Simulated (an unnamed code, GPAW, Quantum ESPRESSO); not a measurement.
# Angle-resolved view of the (001) face of CrPdO2 (12-atom slab), part 5 of 6

Aim: the bands that angle-resolved photoemission would see on the (001) face of CrPdO2 (12-atom slab), and the vacuum level.

What experiments report for this system:
- Band energy, CrO2-terminated surface, gap edges at plus and minus this energy from the Fermi level: 0.25 eV (scanning tunnelling spectroscopy; flux-grown single crystal cleaved in situ, short-range sqrt7 x sqrt7 order; 4.2 K; Gap edges in tunnelling spectrum of a self-doped polar surface with local √7×√7 order; not the bulk Mott gap). “Avoided metallicity in a hole-doped Mott insulator on a triangular lattice”, 2024, pmc:11405841.
- Core-level shift, Cr 3p, Pd-terminated minus CrO2-terminated surface (higher binding energy on Pd termination): 250 meV (spatially resolved photoemission, 150 eV; single crystal cleaved in situ; 40 K; Difference between surface patches of differing termination; spot about 4 µm, may average over some inhomogeneity). “Avoided metallicity in a hole-doped Mott insulator on a triangular lattice”, 2023, arxiv:2311.17139.
- Band energy, binding energy below Fermi level of hole band b4 centered at M (surface state): 0.2 eV (ARPES, 55 eV photons; flux-grown single crystal cleaved in situ; 10 K; Approximate position of surface-related hole bands, which vanish on temperature cycling; not a bulk band). “Electronic Structure of the Metallic Antiferromagnet PdCrO2 Measured by Angle-Resolved Photoemission Spectroscopy”, 2013, arxiv:1309.1374.

unnamed code, Quantum ESPRESSO 7.5 and GPAW 26.7.0; DFT, PBEsol+U, plane-wave PAW, default files, scalar-relativistic.

So far, work function, lower face (eV): step 3 (relaxing the atoms) 8.07; step 4 (bands by layer) 8.06.

### Step 7. The same cell in Quantum ESPRESSO

This step: DFT, PBEsol+U, plane waves, ultrasoft GBRV pseudopotentials, scalar-relativistic (Quantum ESPRESSO 7.5).

System of this step: CrPdO2. The cell holds 12 atoms: 3 Pd, 6 O and 3 Cr. Its edges and angles: a = 2.944 Å, b = 2.944 Å, c = 32.048 Å, α = 90.0°, β = 90.0°, γ = 120.0°. It derives from CrPdO2. How the cell was made: stoichiometric; faces unlike. Regions: L1, 1 atom (1 Pd); L2, 1 atom (1 O); L3, 1 atom (1 Cr); in, 2 atoms (1 O and 1 Cr); rest, 7 atoms (4 O, 2 Pd and 1 Cr). Vacuum lies along c.

The main run's cell is run in Quantum ESPRESSO, with other potentials, to see which digits hang on the program.

scf.in reads:

```
&control
  calculation = 'scf'
  prefix = 'pes'
  outdir = './tmp'
  pseudo_dir = './pp'
  tprnfor = .true.
  tefield = .true.
  dipfield = .true.
/
&system
  ibrav = 0
  nat = 12
  ntyp = 3
  ecutwfc = 40.0
  ecutrho = 200.0
  occupations = 'smearing'
  nbnd = 77
  smearing = 'fd'
  degauss = 0.00367
  nspin = 2
  starting_magnetization(3) = 0.214
  edir = 3
  emaxpos = 0.98
  eopreg = 0.04
  eamp = 0.0
/
&electrons
  conv_thr = 7.2e-08
  mixing_beta = 0.3
  electron_maxstep = 120
  mixing_mode = 'local-TF'
/
ATOMIC_SPECIES
Pd 106.4200 pd_pbesol_v1.4.uspp.F.UPF
O 15.9990 o_pbesol_v1.2.uspp.F.UPF
Cr 51.9961 cr_pbesol_v1.5.uspp.F.UPF
CELL_PARAMETERS angstrom
 2.944112580 0.000000000 0.000000000
 -1.472056290 2.549676286 0.000000000
 0.000000000 0.000000000 32.047848159
ATOMIC_POSITIONS crystal
Pd -0.000000000 -0.000000000 0.749544390
O -0.000000000 -0.000000000 0.685911868
Cr 0.333333333 0.666666667 0.655232748
O 0.666666667 0.333333333 0.623784365
Pd 0.666666667 0.333333333 0.561842939
O 0.666666667 0.333333333 0.499921357
Cr 0.000000000 -0.000000000 0.468636624
O 0.333333333 0.666666667 0.437452074
Pd 0.333333333 0.666666667 0.374722597
O 0.333333333 0.666666667 0.311993119
Cr 0.666666667 0.333333333 0.280809932
O 0.000000000 0.000000000 0.249626744
K_POINTS automatic
18 18 1 0 0 0
HUBBARD (ortho-atomic)
U Cr-3d 3.7
```

Command:

```sh
$ OMP_NUM_THREADS=1 mpirun -n 4 pw.x -nk 4 -in scf.in > scf.out
```

Numbers of over 12 decimals in the logs are rounded to 6 here.

Log:

```text
Program PWSCF v.7.5 starts

     This program is part of the open-source Quantum ESPRESSO suite
     for quantum simulation of materials; please cite
         "P. Giannozzi et al., J. Phys.:Condens. Matter 21 395502 (2009);
         "P. Giannozzi et al., J. Phys.:Condens. Matter 29 465901 (2017);
         "P. Giannozzi et al., J. Chem. Phys. 152 154105 (2020);
          URL
     in publications or presentations arising from this work. More details at

     Parallel version (MPI & OpenMP), running on       4 processor cores
     Number of MPI processes:                 4
     Threads/MPI process:                     1

     MPI processes distributed on     1 nodes
     68277 MiB available memory on the printing compute node when the environment starts

     Current dimensions of program PWSCF are:
     Max number of different atomic species (ntypx) = 10
     Max number of k-points (npk) =  40000
     Max angular momentum in pseudopotentials (lmaxx) =  4
     Presently no symmetry can be used with electric field

     K-points division:     npool     =       4
     Subspace diagonalization in iterative solution of the eigenvalue problem:
     a serial algorithm will be used

     G-vector sticks info
     --------------------
     sticks:   dense  smooth     PW     G-vecs:    dense   smooth      PW
     Sum         433     349    121                77685    55587   11483

     Using Slab Decomposition

     bravais-lattice index     =            0
     lattice parameter (alat)  =       5.5636  a.u.
     unit-cell volume          =    1623.4351 (a.u.)^3
     number of atoms/cell      =           12
     number of atomic types    =            3
     number of electrons       =       126.00
     number of Kohn-Sham states=           77
     kinetic-energy cutoff     =      40.0000  Ry
     charge density cutoff     =     200.0000  Ry
     scf convergence threshold =      7.2E-08
     mixing beta               =       0.3000
     number of iterations used =            8  local-TF  mixing
     Exchange-correlation= SLA  PW   PSX  PSC
                           (   1   4  10   8   0   0   0)
     Hubbard projectors: ortho-atomic
     Hubbard parameters of DFT+U (Dudarev formulation) in eV:
     U(Cr-3d) =  3.7000

     Internal variables: lda_plus_u =T, lda_plus_u_kind = 0

     Internal variables: orbital_resolved =F, hub_pot_fix =F, apply_U = F

     celldm(1)=   5.563566  celldm(2)=   0.000000  celldm(3)=   0.000000
     celldm(4)=   0.000000  celldm(5)=   0.000000  celldm(6)=   0.000000

     crystal axes: (cart. coord. in units of alat)
               a(1) = (   1.000000   0.000000   0.000000 )
               a(2) = (  -0.500000   0.866025   0.000000 )
               a(3) = (   0.000000   0.000000  10.885402 )

[...]
SPIN  2
     eigenvalues:
[...]
eigenvectors (columns):
[...]
occupation matrix ns (before diag.):
[...]
0.000 -0.000 -0.015  0.964 -0.000
      -0.000 -0.015 -0.000 -0.000  0.964

     Number of occupied Hubbard levels =   19.7737

     negative rho (up, down):  1.639E-01 1.645E-01

     Adding external electric field

     Computed dipole along edir(3) :
        Dipole                6.3535 Ry au,         16.1489 Debye
        Dipole field          0.0492 Ry au,

        Potential amp.       -5.7185 Ry
        Total length         58.1392 bohr

[...]

     total energy              =   -1262.75198548 Ry
     estimated scf accuracy    <    2806.08129364 Ry

     total magnetization       =     3.86 Bohr mag/cell
     absolute magnetization    =     4.67 Bohr mag/cell

     iteration #  2     ecut=    40.00 Ry     beta= 0.30
     Davidson diagonalization with overlap
     ethr =  1.00E-02,  avg # of iterations = 11.8

     negative rho (up, down):  1.892E-01 1.893E-01

[...]

     total energy              =   -1157.80879606 Ry
     estimated scf accuracy    <   13060.12267359 Ry

     total magnetization       =     0.87 Bohr mag/cell
     absolute magnetization    =     1.17 Bohr mag/cell

     iteration #  3     ecut=    40.00 Ry     beta= 0.30
     Davidson diagonalization with overlap
     ethr =  1.00E-02,  avg # of iterations = 12.2

[...]
total energy              =   -1394.04076891 Ry
     estimated scf accuracy    <   12571.89988686 Ry

     total magnetization       =     0.74 Bohr mag/cell
     absolute magnetization    =     1.67 Bohr mag/cell

[...]
ethr =  1.00E-02,  avg # of iterations =  9.3

     negative rho (up, down):  1.322E+00 7.057E-01

[...]

     total energy              =   -1206.71894043 Ry
     estimated scf accuracy    <    3879.02323795 Ry

     total magnetization       =     2.08 Bohr mag/cell
     absolute magnetization    =     5.26 Bohr mag/cell

     iteration # 11     ecut=    40.00 Ry     beta= 0.30
     Davidson diagonalization with overlap
     ethr =  1.00E-02,  avg # of iterations = 10.1

     negative rho (up, down):  1.590E+00 6.952E-01

     Adding external electric field

     Computed dipole along edir(3) :
        Dipole               -3.7846 Ry au,         -9.6196 Debye
        Dipole field         -0.0293 Ry au,

        Potential amp.        3.4064 Ry
        Total length         58.1392 bohr

     Adding external electric field

     Computed dipole along edir(3) :
        Dipole               -3.7846 Ry au,         -9.6196 Debye
        Dipole field         -0.0293 Ry au,

        Potential amp.        3.4064 Ry
        Total length         58.1392 bohr

     total energy              =   -1333.46084670 Ry
     estimated scf accuracy    <    5990.31050724 Ry

     total magnetization       =    -0.55 Bohr mag/cell
     absolute magnetization    =     1.37 Bohr mag/cell

     iteration # 12     ecut=    40.00 Ry     beta= 0.30
     Davidson diagonalization with overlap
```

Residual by cycle:

cycle, log10 residual and a bar from the least value:
```
        1        4.6 
        2        5.3 ######################
        3        5.2 ######################
        4        5.4 ############################
        5        5.3 ########################
        6        5.2 ######################
        7        5.3 #######################
        8        5.1 #################
        9        5.5 ##############################
       10        4.7 #####
       11        4.9 ###########
```

The run was cut off at its time limit.

After 11 cycles the residual stands at 81500.

### Step 8. GPAW, plane waves

This step: DFT, PBEsol+U, PAW datasets of GPAW, plane waves, scalar-relativistic (GPAW 26.7.0).

GPAW, with its own PAW datasets and plane waves, is a further check on the main run's cell.

run.py reads:

```python
import json
import numpy as np
from ase import Atoms
from ase.parallel import paropen
from gpaw import GPAW, PW, FermiDirac, Mixer, MixerDif, setup_paths

setup_paths.insert(0, '.')
atoms = Atoms(['Pd', 'O', 'Cr', 'O', 'Pd', 'O', 'Cr', 'O', 'Pd', 'O', 'Cr', 'O'],
              cell=[[2.944113, 0.0, 0.0], [-1.472056, 2.549676, 0.0], [0.0, 0.0, 32.047848]],
              scaled_positions=[[-0.0, -0.0, 0.749544], [-0.0, -0.0, 0.685912], [0.333333, 0.666667, 0.655233], [0.666667, 0.333333, 0.623784], [0.666667, 0.333333, 0.561843], [0.666667, 0.333333, 0.499921], [0.0, -0.0, 0.468637], [0.333333, 0.666667, 0.437452], [0.333333, 0.666667, 0.374723], [0.333333, 0.666667, 0.311993], [0.666667, 0.333333, 0.28081], [0.0, 0.0, 0.249627]],
              pbc=(True, True, False),
              magmoms=[0.0, 0.0, 3.0, 0.0, 0.0, 0.0, 3.0, 0.0, 0.0, 0.0, 3.0, 0.0])
params = dict(mode=PW(500),
              xc='PBEsol',
              kpts={'size': (18, 18, 1), 'gamma': True},
              occupations=FermiDirac(0.05),
              nbands=-11,
              maxiter=200,
              txt='gs.txt',
              mixer=MixerDif(0.05, 8, 80),
              poissonsolver={'dipolelayer': 'xy'},
              setups={'Cr': ':d,3.7'})
atoms.calc = calc = GPAW(**params)
atoms.get_potential_energy()
ef = calc.get_fermi_level()
nk, ns = len(calc.get_ibz_k_points()), calc.get_number_of_spins()
out = dict(free=atoms.get_potential_energy(force_consistent=True), ef=ef, nel=calc.get_number_of_electrons(), cell=atoms.cell[:], frac=atoms.get_scaled_positions(wrap=False),
           eig=[[calc.get_eigenvalues(k, s) for k in range(nk)] for s in range(ns)], forces=atoms.get_forces(apply_constraint=False), moments=atoms.get_magnetic_moments())
out['v'] = calc.get_electrostatic_potential().mean(axis=(0, 1))
out['site_potential'] = calc.get_atomic_electrostatic_potentials()
dos = calc.dos(shift_fermi_level=False)
e = ef + np.arange(-30, 12, 0.05)
out['e'], out['dos'] = e - ef, dos.raw_dos(e, width=0.15)
kpts = [[0.333333, 0.333333, 0.0], [0.3125, 0.3125, 0.0], [0.291667, 0.291667, 0.0], [0.270833, 0.270833, 0.0], ..., [0.354167, 0.291667, 0.0]]  # list cut here
bands = calc.fixed_density(kpts=kpts, symmetry='off', txt='bands.txt', convergence={'bands': -2})
out['band_e'] = [[bands.get_eigenvalues(k, s) for k in range(len(kpts))] for s in range(ns)]
bands.write('bands.gpw', mode='all')
with paropen('out.json', 'w') as f:
    json.dump(out, f, default=lambda a: a.tolist())
```

Command:

```sh
$ gpaw-setup -f PBEsol Pd > setup.log
$ gpaw-setup -f PBEsol O > setup.log
$ gpaw-setup -f PBEsol Cr > setup.log
$ OMP_NUM_THREADS=1 mpirun -n 4 gpaw python run.py > run.log
```

Log:

```text
__  _  _
 | _ |_)|_||  |
 |__||  | ||/\| - 26.7.0

units:  Angstrom and eV
cores:  4
OpenMP: True

Versions:

Paths:

Git-hashes:

OMP_NUM_THREADS: 1

Environment variables:
  GPAW_CPUPY:          False
  GPAW_DEBUG:          False
  GPAW_MPI_BACKEND:    cgpaw
  GPAW_MPI_OPTIONS:    None
  GPAW_NO_C_EXTENSION: False
  GPAW_NO_GPU_MPI:     False
  GPAW_TRACE:          False
  GPAW_USE_GPUS:       False

Input parameters:
  mode=PW(ecut=500.0),
  kpts=MonkhorstPack(size=(18, 18, 1), gamma=True),
  maxiter=200,
  mixer=Pulay(name='pulay', nmaxold=8, beta=0.05, weight=80, sigma=0.015, g_ss=None),
  nbands=-11,
  occupations=Occupations(name='fermi-dirac', width=0.05, fixmagmom=False),
  poissonsolver=PoissonSolver(dipolelayer='xy'),
  setups={'Cr': ':d,3.7'},
  xc=XC(name='PBEsol')

Diagonalizing LCAO Hamiltonian
Converting LCAO to pw mode

       Pd

       OCr

           O

           Pd

           O

       Cr

        Pd

        O

           Cr

       O

Atoms  # Å, Bohr magnetons
|    | symbol |         x |        y |         z |    initial magnetic moments |
|----|--------|-----------|----------|-----------|-----------------------------|
|  0 |     Pd |  0.000000 | 0.000000 | 24.021272 | ( 0.0000,  0.0000,  0.0000) |
|  1 |      O |  0.000000 | 0.000000 | 21.982004 | ( 0.0000,  0.0000,  0.0000) |
|  2 |     Cr | -0.000001 | 1.699785 | 20.998808 | ( 0.0000,  0.0000,  3.0000) |
|  3 |      O |  1.472058 | 0.849891 | 19.990935 | ( 0.0000,  0.0000,  0.0000) |
|  4 |     Pd |  1.472058 | 0.849891 | 18.005859 | ( 0.0000,  0.0000,  0.0000) |
|  5 |      O |  1.472058 | 0.849891 | 16.021392 | ( 0.0000,  0.0000,  0.0000) |
|  6 |     Cr |  0.000000 | 0.000000 | 15.018807 | ( 0.0000,  0.0000,  3.0000) |
|  7 |      O | -0.000001 | 1.699785 | 14.019395 | ( 0.0000,  0.0000,  0.0000) |
|  8 |     Pd | -0.000001 | 1.699785 | 12.009066 | ( 0.0000,  0.0000,  0.0000) |
|  9 |      O | -0.000001 | 1.699785 |  9.998704 | ( 0.0000,  0.0000,  0.0000) |
| 10 |     Cr |  1.472058 | 0.849891 |  8.999356 | ( 0.0000,  0.0000,  3.0000) |
| 11 |      O |  0.000000 | 0.000000 |  8.000008 | ( 0.0000,  0.0000,  0.0000) |

Unit cell  # Å
| periodic |         x |        y |         z |   lengths |     angles |
|----------|-----------|----------|-----------|-----------|------------|
|      yes |  2.944113 | 0.000000 |  0.000000 |  2.944113 |  90.000000 |
|      yes | -1.472056 | 2.549676 |  0.000000 |  2.944112 |  90.000000 |
|       no |  0.000000 | 0.000000 | 32.047848 | 32.047848 | 119.999998 |

Number of symmetries: 1
Symmetry operations  # r_c * U_cc + t_c -> r_c
|   | kind |            matrix            |
|---|------|------------------------------|
| 0 |  E   |  1, 0, 0,  0, 1, 0,  0, 0, 1 |

BZ-sampling:
  Number of BZ points: 324
  Number of IBZ points: 164

  Monkhorst-Pack size: [18, 18, 1]
  Monkhorst-Pack shift: [0.027778, 0.027778, 0.0]

K-points  # in reciprocal-cell coordinates
[...]
Components: 2
  Grid points: [ 16  16 168]
  Charge: 0.0  # |e|

Potential:
  Grid points: [ 16  16 168]

species:
  Pd:
    name:    Palladium
    Z:       46.0
    valence: 16
    core:    30
    charge:  0.0  # [|e|]
    compensation charges:
      type: gauss
      rc: 0.38  # [Å]
      lmax: 2
    cutoffs:
      filter: 2.38  # [Å]
      core: 2.28  # [Å]
    projectors
    | kind |    occ | energy [eV] | rcut [Å] |
    |------|--------|-------------|----------|
    |   5s |  0.000 |      -3.290 |    1.228 |
    |   4p |  6.000 |     -51.151 |    1.360 |
    |   5p |  0.000 |      -0.235 |    1.360 |
    |   4d | 10.000 |      -4.049 |    1.228 |
    |    s |        |      23.922 |    1.228 |
    |    d |        |      23.162 |    1.228 |

    Using partial waves for Pd as LCAO basis

  O:
    name:    Oxygen
    Z:       8.0
    valence: 6
    core:    2
    charge:  0.0  # [|e|]
    compensation charges:
      type: gauss
      rc: 0.21  # [Å]
      lmax: 2
    cutoffs:
      filter: 1.17  # [Å]
      core: 0.83  # [Å]
    projectors
    | kind |    occ | energy [eV] | rcut [Å] |
    |------|--------|-------------|----------|
    |   2s |  2.000 |     -23.808 |    0.688 |
    |   2p |  4.000 |      -8.972 |    0.598 |
    |    s |        |       3.404 |    0.688 |
    |    p |        |      18.239 |    0.598 |
    |    d |        |       0.000 |    0.619 |

    Using partial waves for O as LCAO basis

  Cr:
    name:    Chromium
    Z:       24.0
    valence: 6
    core:    18
    charge:  0.0  # [|e|]
    Hubbard: {U: 3.7,  # eV
              l: 2,
              scale: True}
    compensation charges:
      type: gauss
      rc: 0.35  # [Å]
      lmax: 2
    cutoffs:
      filter: 2.14  # [Å]
      core: 3.04  # [Å]
    projectors
    | kind |    occ | energy [eV] | rcut [Å] |
    |------|--------|-------------|----------|
    |   4s |  1.000 |      -4.015 |    1.164 |
    |   4p |  0.000 |      -0.955 |    1.217 |
    |   3d |  5.000 |      -2.928 |    1.111 |
    |    s |        |      23.196 |    1.164 |
    |    p |        |      26.257 |    1.217 |
    |    d |        |      24.283 |    1.111 |

    Using partial waves for Cr as LCAO basis

Reference energy: -509344.974509  # eV

eigensolver:
  PPCG
  Converge bands: occupied
  niter=2

density mixing:
  Pulay-Mixer
  Linear mixing parameters: 0.05
  Old densities: 8
  Fourier metric: weight=80, sigma=0.015

occupation numbers:
  Fermi-Dirac:
    width: 0.0500  # eV

<gpaw.new.pw.poisson.DipoleLayerPWPoissonSolver object at 0x4148065ff9e0>
xc functional:
  name: PBEsol with 2 nearest neighbor stencil

convergence criteria:
- Maximum [total energy] change in last 3 cyles: 0.0005 eV / valence electron
- Maximum integral of absolute [dens]ity change: 0.0001 electrons / valence electron
- Maximum integral of absolute [eigenst]ate change: 4e-08 eV^2 / valence electron
maximum number of iterations: 200

SCF iterations
|iter     |      energy | eigst |  dens |  magmom |
|---------|-------------|-------|-------|---------|
|iter:   1| -136.977912 | +0.54 |       |  +8.9494|
|iter:   2|-1599.954225 | +2.25 | -0.41 |  +8.7942|
|iter:   3| -173.159210 | +2.99 | -0.13 |  +8.7339|
|iter:   4| -422.713008 | +2.88 | -0.40 |  +8.7410|
|iter:   5| -145.646289 | +2.05 | -0.20 |  +8.6357|
[...]
|iter:  34|  -83.013658 | -2.93 | -1.23 |  +7.4914|
|iter:  35|  -83.395811 | -2.27 | -1.23 |  +7.5317|
```

The run was cut off at its time limit.

(Continued in part 6 of 6.)

[Logs are printed without paths, hosts, clocks, repeated set-up lines and the standing remarks that a program may print on its own settings, such as how far it seeks lower states.]

[Hosts, paths, dates, database ids (printed as entryN), source tags and the programs' standing remarks are cut or masked in the printed files.]

[Maps of the electrostatic potential energy from the unnamed code leave out the sawtooth potential of an applied field or a dipole correction, so their vacuum need not be flat; work functions include it.]
